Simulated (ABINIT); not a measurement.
**Cs2Se (R-3m): G0W0 with ABINIT, start to end**

How does a plane-wave GW calculation on Cs2Se (R-3m) run from the first input to the gap?

Method: LDA and many-body steps on it, plane waves, in ABINIT 10.8.3.

## Step 1: Set-up

The structure is trigonal, space group R-3m (No. 166). The conventional cell has a = 5.978 Å, b = 5.978 Å, c = 14.614 Å, α = 90.00°, β = 90.00°, γ = 120.00°. Cs has 4 Se at 3.66 Å nearest. Nearest to Se lie 8 Cs at 3.66 Å. Farther neighbours and most contacts between anions are not listed.

As a file:

```cif
data_structure
_symmetry_space_group_name_H-M 'P 1'
_symmetry_Int_Tables_number 1
_cell_length_a 5.9701
_cell_length_b 5.9701
_cell_length_c 5.9701
_cell_angle_alpha 60.086
_cell_angle_beta 60.086
_cell_angle_gamma 60.086
_cell_volume 150.76
loop_
_atom_site_label
_atom_site_type_symbol
_atom_site_fract_x
_atom_site_fract_y
_atom_site_fract_z
_atom_site_occupancy
Cs1 Cs 0.74945 0.74945 0.74945 1
Cs2 Cs 0.25055 0.25055 0.25055 1
Se3 Se 0.00000 0.00000 0.00000 1
```

The cell and positions are those that the Materials Project relaxed with its own functionals (PBE, PBE+U or r2SCAN), kept fixed. Spin-orbit coupling is left out unless a step names it.

## Step 2: Ground state

This step: ABINIT 10.8.3; DFT, LDA, plane waves, norm-conserving pseudopotentials.

The ground-state density comes first.

run.abi

```
acell 3*1.0 Angstrom
rprim 
  2.988946389123 1.725669002376 4.871401696692
  -2.988946389123 1.725669002376 4.871401696692
  -0.000000000000 -3.451338004685 4.871401696716
ntypat 2
znucl 55 34
natom 3
typat 1 1 2
xred 
  0.749449880000 0.749449880000 0.749449880000
  0.250550120000 0.250550120000 0.250550120000
  0.000000000000 0.000000000000 0.000000000000
pp_dirpath "pseudos"
pseudos "Cs.upf, Se.upf"
ecut 48
ngkpt 4 4 4
nshiftk 1
shiftk 0 0 0
kptopt 1
chksymbreak 0
nband 26
occopt 1
tolvrs 1e-10
nstep 60
prtwf 0
optforces 0
optstress 0
indata_prefix "in"
outdata_prefix "out"
tmpdata_prefix "tmp"
```

On the command line:

```sh
> OMP_NUM_THREADS=1 mpirun -n 4 abinit run.abi > log
```

Numbers of over 12 decimals in the logs are rounded to 6 here.

What it wrote:

```text
.Version 10.8.3 of ABINIT. v10.8.2 released Aug 2026.

 Symmetries : space group R-3 m (#166); Bravais hR (rhombohedral)
================================================================================
 Values of the parameters that define the memory need of the present run
     intxc =       0    ionmov =       0      iscf =       7    lmnmax =       8
     lnmax =       8     mgfft =      72  mpssoang =       4    mqgrid =    3001
     natom =       3  nloc_mem =       1    nspden =       1   nspinor =       1
    nsppol =       1      nsym =      12    n1xccc =    2501    ntypat =       2
    occopt =       1   xclevel =       1
-    mband =          26        mffmem =           1         mkmem =           4
       mpw =       16179          nfft =      373248          nkpt =          13
================================================================================
  Rough estimation (10% accuracy) of disk space for files :
================================================================================

--------------------------------------------------------------------------------
------------- Echo of variables that govern the present computation ------------
--------------------------------------------------------------------------------
 -outvars: echo values of preprocessed input variables --------
            acell      1.8897261259E+00  1.8897261259E+00  1.8897261259E+00 Bohr

      chksymbreak           0
             ecut      4.80000000E+01 Hartree
-          fftalg         312

              ixc       -1012
              kpt      0.00000000E+00  0.00000000E+00  0.00000000E+00
                       2.50000000E-01  0.00000000E+00  0.00000000E+00
                       5.00000000E-01  0.00000000E+00  0.00000000E+00
                       2.50000000E-01  2.50000000E-01  0.00000000E+00
                       5.00000000E-01  2.50000000E-01  0.00000000E+00
                      -2.50000000E-01  2.50000000E-01  0.00000000E+00
                       5.00000000E-01  5.00000000E-01  0.00000000E+00
                       2.50000000E-01  2.50000000E-01  2.50000000E-01
                       5.00000000E-01  2.50000000E-01  2.50000000E-01
                      -2.50000000E-01  2.50000000E-01  2.50000000E-01
                       5.00000000E-01  5.00000000E-01  2.50000000E-01
[...]
kptrlatt        4    0    0      0    4    0      0    0    4
          kptrlen      4.51275389E+01
P           mkmem           4
            natom           3
            nband          26
            ngfft          72      72      72
             nkpt          13
            nstep          60
             nsym          12
           ntypat           2
              occ      2.000000  2.000000  2.000000  2.000000  2.000000  2.000000
                       2.000000  2.000000  2.000000  2.000000  2.000000  2.000000
                       2.000000  2.000000  2.000000  2.000000  2.000000  2.000000
                       2.000000  2.000000  2.000000  0.000000  0.000000  0.000000
                       0.000000  0.000000
        optforces           0
        optstress           0
            prtwf           0
            rprim      2.9889463891E+00  1.7256690024E+00  4.8714016967E+00
[...]
spgroup         166

           tolvrs      1.00000000E-10

             xred      7.4944988000E-01  7.4944988000E-01  7.4944988000E-01
[...]
znucl       55.00000   34.00000

================================================================================

 chkinp: Checking input parameters for consistency.

================================================================================
== DATASET  1 ==================================================================
-   mpi_nproc: 4, omp_nthreads: 1 (-1 if OMP is not activated)

--- !DatasetInfo
iteration_state: {dtset: 1, }
dimensions: {natom: 3, nkpt: 13, mband: 26, nsppol: 1, nspinor: 1, nspden: 1, mpw: 16179, }
cutoff_energies: {ecut:  48.0, pawecutdg:  -1.0, }
electrons: {nelect:   4.20000000E+01, charge:   0.00000000E+00, occopt:   1.00000000E+00, tsmear:   1.00000000E-02, }

 Real(R)+Recip(G) space primitive vectors, cartesian coordinates (Bohr,Bohr^-1):
 R(1)=  5.6482901  3.2610418  9.2056151  G(1)=  0.0885224  0.0511084  0.0362098
 R(2)= -5.6482901  3.2610418  9.2056151  G(2)= -0.0885224  0.0511084  0.0362098
 R(3)=  0.0000000 -6.5220836  9.2056151  G(3)=  0.0000000 -0.1022168  0.0362098
 Unit cell volume ucvol=  1.0173665E+03 bohr^3
 Angles (23,13,12)=  6.00861960E+01  6.00861960E+01  6.00861960E+01 degrees

 getcut: wavevector=  0.0000  0.0000  0.0000  ngfft=  72  72  72
         ecut(hartree)=     48.000   => boxcut(ratio)=   2.04628

--- Pseudopotential description ------------------------------------------------
- Cs Generated using ONCVPSP code by D. R. Hamann
- 55.00000   9.00000  201201                  znucl, zion, pspdat
12 -1012 3 -1 2328                            pspcod,pspxc,lmax,lloc,mmax
     nproj     2     2     2     2
  pspatm : epsatm=   21.68725381
         --- l  ekb(1:nproj) -->
[...]
pspatm: atomic psp has been read  and splines computed

- Se Generated using ONCVPSP code by D. R. Hamann
- 34.00000  24.00000  180309                  znucl, zion, pspdat
12 -1012 2 -1 1198                            pspcod,pspxc,lmax,lloc,mmax
     nproj     2     2     2     0
  pspatm : epsatm=   25.89836092
         --- l  ekb(1:nproj) -->
[...]
pspatm: atomic psp has been read  and splines computed

   2.90946048E+03                                ecore*ucvol(ha*bohr**3)
--------------------------------------------------------------------------------

_setup2: Arith. and geom. avg. npw (full set) are   16160.922   16160.895

================================================================================

--- !BeginCycle
iteration_state: {dtset: 1, }
solver: {iscf: 7, nstep: 60, nline: 4, wfoptalg: 0, }
tolerances: {tolvrs: 1.00E-10, }

     iter   Etot(hartree)      deltaE(h)  residm     vres2
 ETOT  1  -384.18831739355    -3.842E+02 2.590E+00 1.148E+03
 ETOT  2  -387.78018508374    -3.592E+00 1.785E-02 8.011E+03
 ETOT  3  -388.28867828597    -5.085E-01 4.911E-03 2.361E+03
 ETOT  4  -388.45403018938    -1.654E-01 6.079E-03 3.480E+02
 ETOT  5  -388.47147054719    -1.744E-02 1.061E-03 1.041E+02
 ETOT  6  -388.47839487078    -6.924E-03 2.295E-03 4.878E-01
 ETOT  7  -388.47839116879     3.702E-06 3.944E-04 2.547E-01
 ETOT  8  -388.47840698006    -1.581E-05 5.655E-04 2.814E-02
 ETOT  9  -388.47840947006    -2.490E-06 6.813E-05 1.463E-03
 ETOT 10  -388.47840959901    -1.289E-07 1.263E-04 1.279E-06
 ETOT 11  -388.47840959987    -8.641E-10 3.483E-05 4.609E-06
 ETOT 12  -388.47840960026    -3.837E-10 2.500E-05 1.236E-06
 ETOT 13  -388.47840960029    -2.802E-11 2.885E-05 1.988E-08
 ETOT 14  -388.47840960037    -7.867E-11 1.280E-05 2.591E-09
 ETOT 15  -388.47840960031     5.775E-11 2.381E-05 1.340E-10
 ETOT 16  -388.47840960035    -3.848E-11 1.052E-05 1.304E-11

 At SCF step   16       vres2   =  1.30E-11 < tolvrs=  1.00E-10 =>converged.

--- !ResultsGS
iteration_state: {dtset: 1, }
comment   : Summary of ground state results
lattice_vectors:
- [  5.6482901,   3.2610418,   9.2056151, ]
- [ -5.6482901,   3.2610418,   9.2056151, ]
- [ -0.0000000,  -6.5220836,   9.2056151, ]
lattice_lengths: [  11.28188,   11.28188,   11.28188, ]
lattice_angles: [ 60.086,  60.086,  60.086, ] # degrees, (23, 13, 12)
lattice_volume:   1.0173665E+03
convergence: {deltae: -3.848E-11, res2:  1.304E-11, residm:  1.052E-05, diffor:  0.000E+00, }
etotal    :  -3.88478410E+02
entropy   :   0.00000000E+00
fermie    :   7.51898544E-02
cartesian_stress_tensor: null
pressure_GPa: null
xred      :
- [  7.4945E-01,   7.4945E-01,   7.4945E-01, Cs]
- [  2.5055E-01,   2.5055E-01,   2.5055E-01, Cs]
- [  0.0000E+00,   0.0000E+00,   0.0000E+00, Se]
cartesian_forces: null
force_length_stats: {min: null, max: null, mean: null, }

 Integrated electronic density in atomic spheres:
 ------------------------------------------------
 Atom  Sphere_radius  Integrated_density
[...]
2        2.00000          4.47467074
    3        2.00000         21.20957877
================================================================================

 ----iterations are completed or convergence reached----

 Mean square residual over all n,k,spin=   80.098E-09; max=  10.520E-06
 reduced coordinates (array xred) for    3 atoms
       0.749449880000      0.749449880000      0.749449880000
       0.250550120000      0.250550120000      0.250550120000
       0.000000000000      0.000000000000      0.000000000000
 rms dE/dt=  0.0000E+00; max dE/dt=  0.0000E+00; dE/dt below (all hartree)
    1       0.000000000000      0.000000000000      0.000000000000
    2       0.000000000000      0.000000000000      0.000000000000
    3       0.000000000000      0.000000000000      0.000000000000

 cartesian coordinates (angstrom) at end:
    1      0.000000     5.021e-11    10.952614
    2     -0.000000     1.679e-11     3.661591
    3      0.000000     0.000000     0.000000
 length scales=  1.889726125908  1.889726125908  1.889726125908 bohr
              =  1.000000000000  1.000000000000  1.000000000000 angstroms
 prteigrs : about to open file out_EIG
 Fermi (or HOMO) energy (hartree) =   0.07519   Average Vxc (hartree)=  -0.28524
 Eigenvalues (hartree) for nkpt=  13  k points:
 kpt#   1, nband= 26, wtk=  0.01563, kpt=  0.0000  0.0000  0.0000 (reduced coord)
  -7.44116   -5.23735   -5.23735   -5.23735   -1.58789   -1.58789   -1.58789   -1.58784
  -1.58784   -0.71391   -0.70790   -0.29944   -0.23435   -0.23435   -0.23432   -0.21599
  -0.21593   -0.21593    0.05507    0.05507    0.05515    0.13168    0.19557    0.19557
   0.26854    0.26867
 prteigrs : prtvol=0 or 1, do not print more k-points.

--- !EnergyTerms
iteration_state     : {dtset: 1, }
comment             : Components of total free energy in Hartree
kinetic             :  1.56260092940907E+02
hartree             :  1.87438463644126E+02
xc                  : -4.60914243849880E+01
Ewald energy        : -1.33195782477296E+02
psp_core            :  2.85979592720845E+00
local_psp           : -4.74309398962506E+02
non_local_psp       : -8.14401562877977E+01
total_energy        : -3.88478409600346E+02
total_energy_eV     : -1.05710360518594E+04
band_energy         : -6.79574406430864E+01

== END DATASET(S) ==============================================================
================================================================================

 -outvars: echo values of variables after computation  --------
           etotal     -3.8847840960E+02
            nband          26
             nkpt          13
          spgroup         166
 [... the other variables as echoed above ...]

 Calculation completed.
```

Elapsed: 2 min, on 4 MPI ranks of Arm Neoverse V1, shared host; peak memory 0.73 GiB; 8.1 min of CPU time.

Numbers from this step:

```yaml
total_energy: -10571.0361 eV
gap: 1.537 eV
k_of_the_valence_top: 0.5, 0.5, 0
k_of_the_conduction_bottom: 0, 0, 0
least_direct_gap: 2.082 eV
```

The gap is indirect, with the least direct gap 0.55 eV higher.

## Step 3: Empty states on the mesh, 2×2×2 mesh, 132 bands

The sums over transitions need many empty states on a uniform mesh; this step solves for them.

run.abi, as its differences from that of step 2:

```diff
@@ -16,3 +16,3 @@
 ecut 48
-ngkpt 4 4 4
+ngkpt 2 2 2
 nshiftk 1
@@ -21,9 +21,10 @@
 chksymbreak 0
-nband 26
-occopt 1
-tolvrs 1e-10
+iscf -2
+irdden 1
+istwfk *1
+nband 132
+nbdbuf 12
+tolwfr 1e-09
 nstep 60
-prtwf 0
-optforces 0
-optstress 0
+prtvol 0
 indata_prefix "in"
```

What it wrote:

```text
.Version 10.8.3 of ABINIT. v10.8.2 released Aug 2026.

 Symmetries : space group R-3 m (#166); Bravais hR (rhombohedral)
[... echo of the input left out ...]
== DATASET  1 ==================================================================
-   mpi_nproc: 4, omp_nthreads: 1 (-1 if OMP is not activated)

--- !DatasetInfo
iteration_state: {dtset: 1, }
dimensions: {natom: 3, nkpt: 4, mband: 132, nsppol: 1, nspinor: 1, nspden: 1, mpw: 16307, }
cutoff_energies: {ecut:  48.0, pawecutdg:  -1.0, }
electrons: {nelect:   4.20000000E+01, charge:   0.00000000E+00, occopt:   1.00000000E+00, tsmear:   1.00000000E-02, }

 Real(R)+Recip(G) space primitive vectors, cartesian coordinates (Bohr,Bohr^-1):
 R(1)=  5.6482901  3.2610418  9.2056151  G(1)=  0.0885224  0.0511084  0.0362098
 R(2)= -5.6482901  3.2610418  9.2056151  G(2)= -0.0885224  0.0511084  0.0362098
 R(3)=  0.0000000 -6.5220836  9.2056151  G(3)=  0.0000000 -0.1022168  0.0362098
 Unit cell volume ucvol=  1.0173665E+03 bohr^3
 Angles (23,13,12)=  6.00861960E+01  6.00861960E+01  6.00861960E+01 degrees

 getcut: wavevector=  0.0000  0.0000  0.0000  ngfft=  72  72  72
         ecut(hartree)=     48.000   => boxcut(ratio)=   2.04628

--- Pseudopotential description ------------------------------------------------
- Cs Generated using ONCVPSP code by D. R. Hamann
- 55.00000   9.00000  201201                  znucl, zion, pspdat
12 -1012 3 -1 2328                            pspcod,pspxc,lmax,lloc,mmax
     nproj     2     2     2     2
  pspatm : epsatm=   21.68725381
         --- l  ekb(1:nproj) -->
             0    6.247599    0.778427
             1    6.343167    0.797067
             2    3.778962    0.917083
[...]
pspatm: atomic psp has been read  and splines computed

- Se Generated using ONCVPSP code by D. R. Hamann
- 34.00000  24.00000  180309                  znucl, zion, pspdat
12 -1012 2 -1 1198                            pspcod,pspxc,lmax,lloc,mmax
     nproj     2     2     2     0
  pspatm : epsatm=   25.89836092
         --- l  ekb(1:nproj) -->
[...]
pspatm: atomic psp has been read  and splines computed

--------------------------------------------------------------------------------

================================================================================
 prteigrs : about to open file out_EIG
 Non-SCF case, kpt    1 (  0.00000  0.00000  0.00000), residuals and eigenvalues=
  3.45E-10  8.06E-10  6.72E-10  4.69E-10  4.92E-10  1.96E-10  2.37E-10  1.46E-10
  3.17E-10  2.88E-10  9.09E-10  2.42E-10  3.97E-10  8.36E-10  7.88E-10  5.82E-10
  2.37E-10  4.31E-10  2.60E-10  7.71E-10  2.51E-10  4.71E-10  2.67E-10  5.51E-10
[...]
1.82E-08  1.85E-05  8.30E-06  1.54E-04
 -7.4412E+00 -5.2374E+00 -5.2373E+00 -5.2373E+00 -1.5879E+00 -1.5879E+00
 -1.5879E+00 -1.5878E+00 -1.5878E+00 -7.1391E-01 -7.0790E-01 -2.9944E-01
 -2.3435E-01 -2.3435E-01 -2.3432E-01 -2.1599E-01 -2.1593E-01 -2.1593E-01
[...]
1.4197E+00  1.4314E+00  1.4314E+00  1.4625E+00  1.4625E+00  1.4629E+00
  1.4642E+00  1.4642E+00  1.4681E+00  1.4963E+00  1.4965E+00  1.4970E+00
 prteigrs : prtvol=0 or 1, do not print more k-points.

--- !ResultsGS
iteration_state: {dtset: 1, }
comment   : Summary of ground state results
lattice_vectors:
- [  5.6482901,   3.2610418,   9.2056151, ]
- [ -5.6482901,   3.2610418,   9.2056151, ]
- [ -0.0000000,  -6.5220836,   9.2056151, ]
lattice_lengths: [  11.28188,   11.28188,   11.28188, ]
lattice_angles: [ 60.086,  60.086,  60.086, ] # degrees, (23, 13, 12)
lattice_volume:   1.0173665E+03
convergence: {deltae:  0.000E+00, res2:  0.000E+00, residm:  9.974E-10, diffor:  0.000E+00, }
etotal    :  -3.88478410E+02
entropy   :   0.00000000E+00
fermie    :   7.51898544E-02
cartesian_stress_tensor: null
pressure_GPa: null
xred      :
- [  7.4945E-01,   7.4945E-01,   7.4945E-01, Cs]
- [  2.5055E-01,   2.5055E-01,   2.5055E-01, Cs]
- [  0.0000E+00,   0.0000E+00,   0.0000E+00, Se]
cartesian_forces: null
force_length_stats: {min: null, max: null, mean: null, }

 Integrated electronic density in atomic spheres:
 ------------------------------------------------
 Atom  Sphere_radius  Integrated_density
[...]
================================================================================

 ----iterations are completed or convergence reached----

 Mean square residual over all n,k,spin=   47.781E-11; max=  99.743E-11
 reduced coordinates (array xred) for    3 atoms
[...]
0.250550120000      0.250550120000      0.250550120000
       0.000000000000      0.000000000000      0.000000000000

 cartesian coordinates (angstrom) at end:
    1      0.000000     5.021e-11    10.952614
    2     -0.000000     1.679e-11     3.661591
    3      0.000000     0.000000     0.000000
 length scales=  1.889726125908  1.889726125908  1.889726125908 bohr
              =  1.000000000000  1.000000000000  1.000000000000 angstroms
 prteigrs : about to open file out_EIG
 Eigenvalues (hartree) for nkpt=   4  k points:
 kpt#   1, nband=132, wtk=  0.12500, kpt=  0.0000  0.0000  0.0000 (reduced coord)
[...]
1.36385    1.36464    1.40249    1.40279    1.40391    1.40391    1.41855    1.41967
   1.41967    1.43138    1.43138    1.46251    1.46251    1.46288    1.46421    1.46421
   1.46814    1.49625    1.49646    1.49697
 prteigrs : prtvol=0 or 1, do not print more k-points.

== END DATASET(S) ==============================================================
================================================================================

 -outvars: echo values of variables after computation  --------
            nband         132
             nkpt           4
          spgroup         166
 [... the other variables as echoed above ...]

 Calculation completed.
```

The job ended after 94 s (4 MPI ranks; peak memory 0.55 GiB).

Numbers from this step:

* gap: 1.537 eV
* k of the valence top: 0.5, 0.5, 0
* k of the conduction bottom: 0, 0, 0
* least direct gap: 2.082 eV
* k points computed: 4
* lowest point of the top converged band, above the valence top: 36.11 eV

On this mesh the gap is 1.537 eV.

[end of part 1 of 2]

[Paths, hosts, dates, memory and timing lines, banners, echoed tables and standing remarks are left out of the program output.]

[Logs are printed without paths, hosts, clocks, repeated set-up lines and the standing remarks that a program may print on its own settings, such as how far it seeks lower states.]

[Runs of the session that timed out or met a known fault of the program may be left out.]

[Hosts, paths, dates, database ids (printed as entryN), source tags and the programs' standing remarks are cut or masked in the printed files.]

[G0W0 gaps are taken among the corrected bands and points alone; a level outside them can change the order at an edge.]

[Where the unnamed code stands beside ABINIT at settings called matched, ABINIT's density can come from a denser mesh and the files from another edition; pairs whose starting gaps differed by over 0.03 eV were left out, so agreement reads better than it is.]
